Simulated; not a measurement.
# Angle-resolved view of bilayer H-TaSe2, part 3 of 3

Aim: the bands that angle-resolved photoemission would see on bilayer H-TaSe2, and the vacuum level. The plain 1×1 cell leaves out the charge-density wave that the real sheet forms. Spin–orbit coupling is left out of the bands unless a step names it.

DFT, LDA, plane-wave PAW, default files, scalar-relativistic.

So far, work function, upper face (eV): step 3 (relaxation) 5.73.

### 4. Bands by layer (continued)

Shapes are the site's partial DOS without matrix elements, which overweights lines from ligand s bands. Emission peaks, by row:

```csv
line,energy (eV),height (%)
Se K-beta valence,-2.45,100
"Se K-beta valence, E along x",-2.5,103.1
"Se K-beta valence, E along y",-2.5,103.1
"Se K-beta valence, E along z",-1.75,96.53
Se L3-N1,-12.6,100
Ta L-beta5,-2.35,100
```

Recipe: projected DOS times atomic cross section and asymmetry factor (linear light, 0° from the polarisation), occupied states only, Fermi edge at 77 K, a Lorentzian width of 0.2 eV growing by 0 eV per eV of binding energy, and a resolution of 0.15 eV. Each atom is damped by exp[−depth/(λ cos θ)], θ = 30° from the normal, λ from the universal curve. The files freeze Ta 4f, so the spectra stop above those lines. Curves are cut 10 eV under the photon energy, above any shell that the free atom's threshold puts out of reach, or at the lower edge of the window: 11.2 eV at 21.2 eV, 16.4 eV at 150 eV, 16.4 eV at 1486.7 eV, 16.4 eV at 5414.7 eV and 16.4 eV at 5950 eV. A star in tables and legends marks shells that hold the states left over by the projection (1.1 % of the filled ones), a stand-in for orbitals that the files don't project on. Matrix elements of the solid and inelastic losses aren't modelled, nor non-dipole terms, which matter above 3 keV.

Share of each shell in the spectrum's area (%), by photon energy:

```
shell  21.2 eV  150 eV  1486.7 eV  5414.7 eV  5950 eV
Se 4s      0.0    48.7       30.0       47.0     48.9
Se 4p     65.2    40.8       39.5       25.1     23.9
Ta 6s      0.0     1.0        1.0        2.3      2.5
Ta 5d     34.6     9.5       29.3       25.3     24.3
```

Regions along c: top from 14.7 to 21.2 Å, middle from 11.1 to 13.6 Å. The middle region lies between layers and holds no atom.

States with weight above 0.08 nearest the zero at K of the zone, within the window kept, -6.3 to 3.4 eV (levels that the program groups as degenerate share a row):

| E (eV) | weight, total | weight, top | weight, middle |
| --- | --- | --- | --- |
| -5.03 | 2.00 | 0.32 | 0.56 |
| -4.57 | 1.00 | 0.29 | 0.13 |
| -4.11 | 2.00 | 0.81 | 0.23 |
| -3.24 | 2.00 | 0.64 | 0.37 |
| -3.12 | 1.00 | 0.35 | 0.19 |
| -2.49 | 1.00 | 0.24 | 0.22 |
| -1.76 | 2.00 | 0.62 | 0.41 |
| 0.68 | 2.00 | 0.82 | 0.13 |
| 2.06 | 1.00 | 0.40 | 0.02 |
| 2.09 | 1.00 | 0.40 | 0.01 |

States with weight above 0.08 nearest the zero at Γ of the zone, within the window kept, -6.3 to 3.4 eV (levels that the program groups as degenerate share a row):

```csv
E (eV),"weight, total","weight, top","weight, middle"
-2.25,1.00,0.30,0.21
-2.17,2.00,0.63,0.22
-2.08,2.00,0.69,0.15
-1.00,2.00,0.65,0.21
-0.96,2.00,0.62,0.20
-0.62,1.00,0.35,0.16
0.56,1.00,0.35,0.07
1.45,1.00,0.21,0.30
2.94,2.00,0.49,0.59
3.32,2.00,0.79,0.04
```

States with weight above 0.08 nearest the zero at M of the zone, within the window kept, -6.3 to 3.4 eV (levels that the program groups as degenerate share a row):

```
E (eV)  weight, total  weight, top  weight, middle
 -2.83           1.00         0.21            0.21
 -2.56           1.00         0.29            0.10
 -2.11           1.00         0.32            0.21
 -1.18           1.00         0.34            0.17
 -1.02           1.00         0.34            0.17
 -0.82           1.00         0.28            0.16
 -0.44           1.00         0.40            0.04
 -0.22           1.00         0.26            0.22
  3.12           1.00         0.44            0.03
  3.19           1.00         0.45            0.01
```

The largest force component on a free atom is 0.120 eV/Å. The relaxation held a dispersion term that this run leaves out, so the two needn't agree; the term doesn't enter the levels. At the Fermi level the DOS is 4.83 states/eV a cell, and on the broadened curves Ta 5d holds 70 % of the total there.

### 5. A slab without images along the normal

Cutting the Coulomb interaction along the normal removes the images by another route.

Contents of input.yaml:

```yaml
crystal:
  lattice:
    - [3.43, 0.0, 0.0]
    - [-1.715, 2.970467135, 0.0]
    - [0.0, 0.0, 24.71044]
  atoms:
    - { symbol: Se, position: [0.6666666667, 0.3333333333, 0.6840204985] }
    - { symbol: Ta, position: [0.0, 0.0, 0.6172182001] }
    - { symbol: Se, position: [0.6666666667, 0.3333333333, 0.5513209752] }
    - { symbol: Se, position: [0.3333333333, 0.6666666667, 0.4486790248] }
    - { symbol: Ta, position: [0.0, 0.0, 0.3827817999] }
    - { symbol: Se, position: [0.3333333333, 0.6666666667, 0.3159795015] }
  periodic: [true, true, false]
kpoints:
  mp_grid: { grid: [12, 12, 1] }
scf:
  occupations: { method: fermi_dirac, width: 0.02 }
  n_extra_bands: 8
hamiltonian:
  xc: lda
  pseudopotentials: { kind: paw }
output:
  forces: true
  write_potential: true
  volumetric_format: []
  dos:
    projected: true
    de: 0.05
    e_range: [-30, 12]
    method: { smearing: { sigma: 0.12, scheme: gaussian } }
```

The run is started by

```console
$ dft run input.yaml --threads 4 --pin off --max-ram 8192MiB --backend cpu --events-out ev --progress --plain --runs-dir out
```

Numbers of over 12 decimals in the logs are rounded to 6 here.

Log:

```text
Warning: crystal.periodic: the lattice vector that does not repeat stood 0.000° off the slab's normal, 24.710 Å along it as the deck builds it. The run solves the slab on a vector along the normal, 41.989 Å long, with every atom where it was (on the deck's vector they left 15.62 Å outside them, and the widest stretch free of ions among them is 2.54 Å). A fractional position that the run reports is one of the run's ce [...]
crystal.periodic: the lattice vector that does not repeat stood 0.000° off the slab's normal, 24.710 Å along it as the deck builds it. The run solves the slab on a vector along the normal, 41.989 Å long, with every atom where it was (on the deck's vector they left 15.62 Å outside them, and the widest stretch free of ions among them is 2.54 Å). A fractional position that the run reports is one of the run's cell, which [...]
[...]
Crystal: 6 atoms, lattice volume = 427.813 Å³
Basis set: ecut = 420 eV, 8325 PW (Γ)
Bands: 53, of which v1, the nominal top of the filled ones, is band 45 counted from 1 (44 counted from 0)
Symmetry: 12 space group operations
[...]
k-points: 19 of 144
[...]
SCF iter   1: F=—  HF=-40903.098780 eV  |F-HF|=—  |Δ(HF+E_count)|=         —  Δρ=3.47e-3  dr2=2.17e-1  ethr=1.77e-3  ⟨swp⟩=11.0  Hψ=5005  notcnv=0
[...]
SCF iter   7: F=-40903.086374 eV  HF=-40903.086374 eV  |F-HF|=1.03e-7  |Δ(HF+E_count)|=   1.00e-6  Δρ=3.78e-6  dr2=4.69e-8  ethr=1.11e-10  ⟨swp⟩=25.5  Hψ=11843  notcnv=0
SCF 1 converged in 7 iterations: F = -40903.086374 eV  dr2 = 4.69e-8
[...]
SCF converged after 7 iterations
Free energy (F): -40903.086374 eV
[...]
Internal energy: -40903.078740 eV  (E = F + TS)
E sigma→0 (E₀):  -40903.082557 eV
Entropy (-TS):   -0.007634 eV (-1.272 meV/atom)
Fermi energy:    -5.736386 eV
[...]
--- Forces (eV/Å), atoms counted from 1 ---
  atom   1  Se     0.00000000     0.00000000     0.11077034
  atom   2  Ta     0.00000000     0.00000000     0.04971497
  atom   3  Se     0.00000000     0.00000000     0.12056592
  atom   4  Se     0.00000000    -0.00000000    -0.12056592
  atom   5  Ta     0.00000000    -0.00000000    -0.04971497
  atom   6  Se     0.00000000    -0.00000000    -0.11077034
  max |Σ_I F_I| component: 1.39e-17 eV/Å
--- Band table (eV; the first three rows and the last of 19) ---
  k-point 0: bands = [... 41 lower, -6.6920, -6.6920, -6.3553, -5.1711, -4.2856, -2.7937, -2.7937, -2.4161, ... 4 higher]
  k-point 1: bands = [... 41 lower, -6.8362, -6.7480, -6.2245, -5.2256, -4.5991, -2.7427, -2.7345, -2.6689, ... 4 higher]
  k-point 2: bands = [... 41 lower, -7.1977, -7.0347, -6.2388, -5.4818, -5.1704, -3.0873, -2.8778, -2.8541, ... 4 higher]
  k-point 18: bands = [... 41 lower, -8.2265, -7.4922, -7.4922, -5.0556, -5.0556, -3.6736, -3.6467, -2.0689, ... 4 higher]
  the weakly bound empty levels are not read free of the cell's end (no_gap_told)
```

The job ended after 8.6 s (4 threads of Arm Neoverse V1, shared host; peak memory 0.99 GiB).

Numbers from this step:

| Quantity | Value |
| --- | --- |
| free energy | -40903.0864 eV |
| energy at zero smearing | -40903.0826 eV |
| Fermi energy | -5.736 eV |

From the Fermi level. Planar mean, electrostatic potential against z:

z (Å), planar mean, electrostatic potential (eV) and a bar from the least value:
```
        0        5.7 ##############################
        1        5.7 ##############################
        2        5.7 ##############################
        3        5.7 ##############################
        4        5.7 ##############################
        5        5.7 ##############################
        6        5.5 ##############################
        7        1.0 ######################
        8       -4.1 ##############
        9       -9.8 #####
       10       -8.7 #######
       11       -4.2 ##############
       12        1.6 #######################
       13       -1.6 ##################
       14       -4.8 #############
       15      -13.1 
       16       -6.2 ###########
       17       -3.6 ###############
       18        3.8 ###########################
       19        5.6 ##############################
       20        5.7 ##############################
       21        5.7 ##############################
       22        5.7 ##############################
       23        5.7 ##############################
       24        5.7 ##############################
       25        5.7 ##############################
       26        5.7 ##############################
       27        5.7 ##############################
       28        5.7 ##############################
       29        5.7 ##############################
       30        5.7 ##############################
       31        5.7 ##############################
       32        5.7 ##############################
       33        5.7 ##############################
       34        5.7 ##############################
       35        5.7 ##############################
       36        5.7 ##############################
       37        5.7 ##############################
       38        5.7 ##############################
       39        5.7 ##############################
       40        5.7 ##############################
       41        5.7 ##############################
```

Side by side:

| quantity | this run | base run | difference |
| --- | --- | --- | --- |
| work function, upper face (eV) | 5.7364 | 5.7362 | 2.0e-4 |
| work function, lower face (eV) | 5.7364 | 5.7362 | 2.0e-4 |

The work function move by 0.00 eV at most against the base run, so this change doesn't matter for them.

### 6. What came out

- work function: 5.74 eV

**Reading.** The Fermi level of bilayer H-TaSe2 lies 5.74 eV below the vacuum. At 21.2 eV the valence spectrum has its highest listed peaks within 10.8 eV at 1.5 eV (Se 4p), 1.9 eV (Se 4p), 2.5 eV (Se 4p), 3.1 eV (Se 4p) and 3.6 eV (Se 4p). At 1486.7 eV the valence spectrum has its highest listed peaks within 13 eV at 1.9 eV (Se 4p), 2.5 eV (Se 4p), 3.1 eV (Se 4p), 3.6 eV (Se 4p) and 12.4 eV (Se 4s). The shell named is the one with most of the intensity, cross sections included, not always the one with most states there. In the main run, from 1486.7 eV towards hard X-rays the Se 4s share grows by 19 points, as its cross section falls more slowly with photon energy than those of the shells it gains on. With Coulomb interaction cut along the normal, the work function stays within 0.02 eV. This material forms a charge-density wave below an ordering temperature, which the 1×1 cell can't hold. The in-plane lattice is the parent's, not this functional's own. Small or evenly spaced maxima in the DOS and spectra can be ripples of the k-mesh. Spin–orbit coupling is left out, which matters for the heavy atoms here.

[Logs are printed without paths, hosts, clocks, repeated set-up lines and the standing remarks that a program may print on its own settings, such as how far it seeks lower states.]

[Hosts, paths, dates, database ids (printed as entryN), source tags and the programs' standing remarks are cut or masked in the printed files.]

[Maps of the electrostatic potential energy from the program leave out the sawtooth potential of an applied field or a dipole correction, so their vacuum need not be flat; work functions include it.]
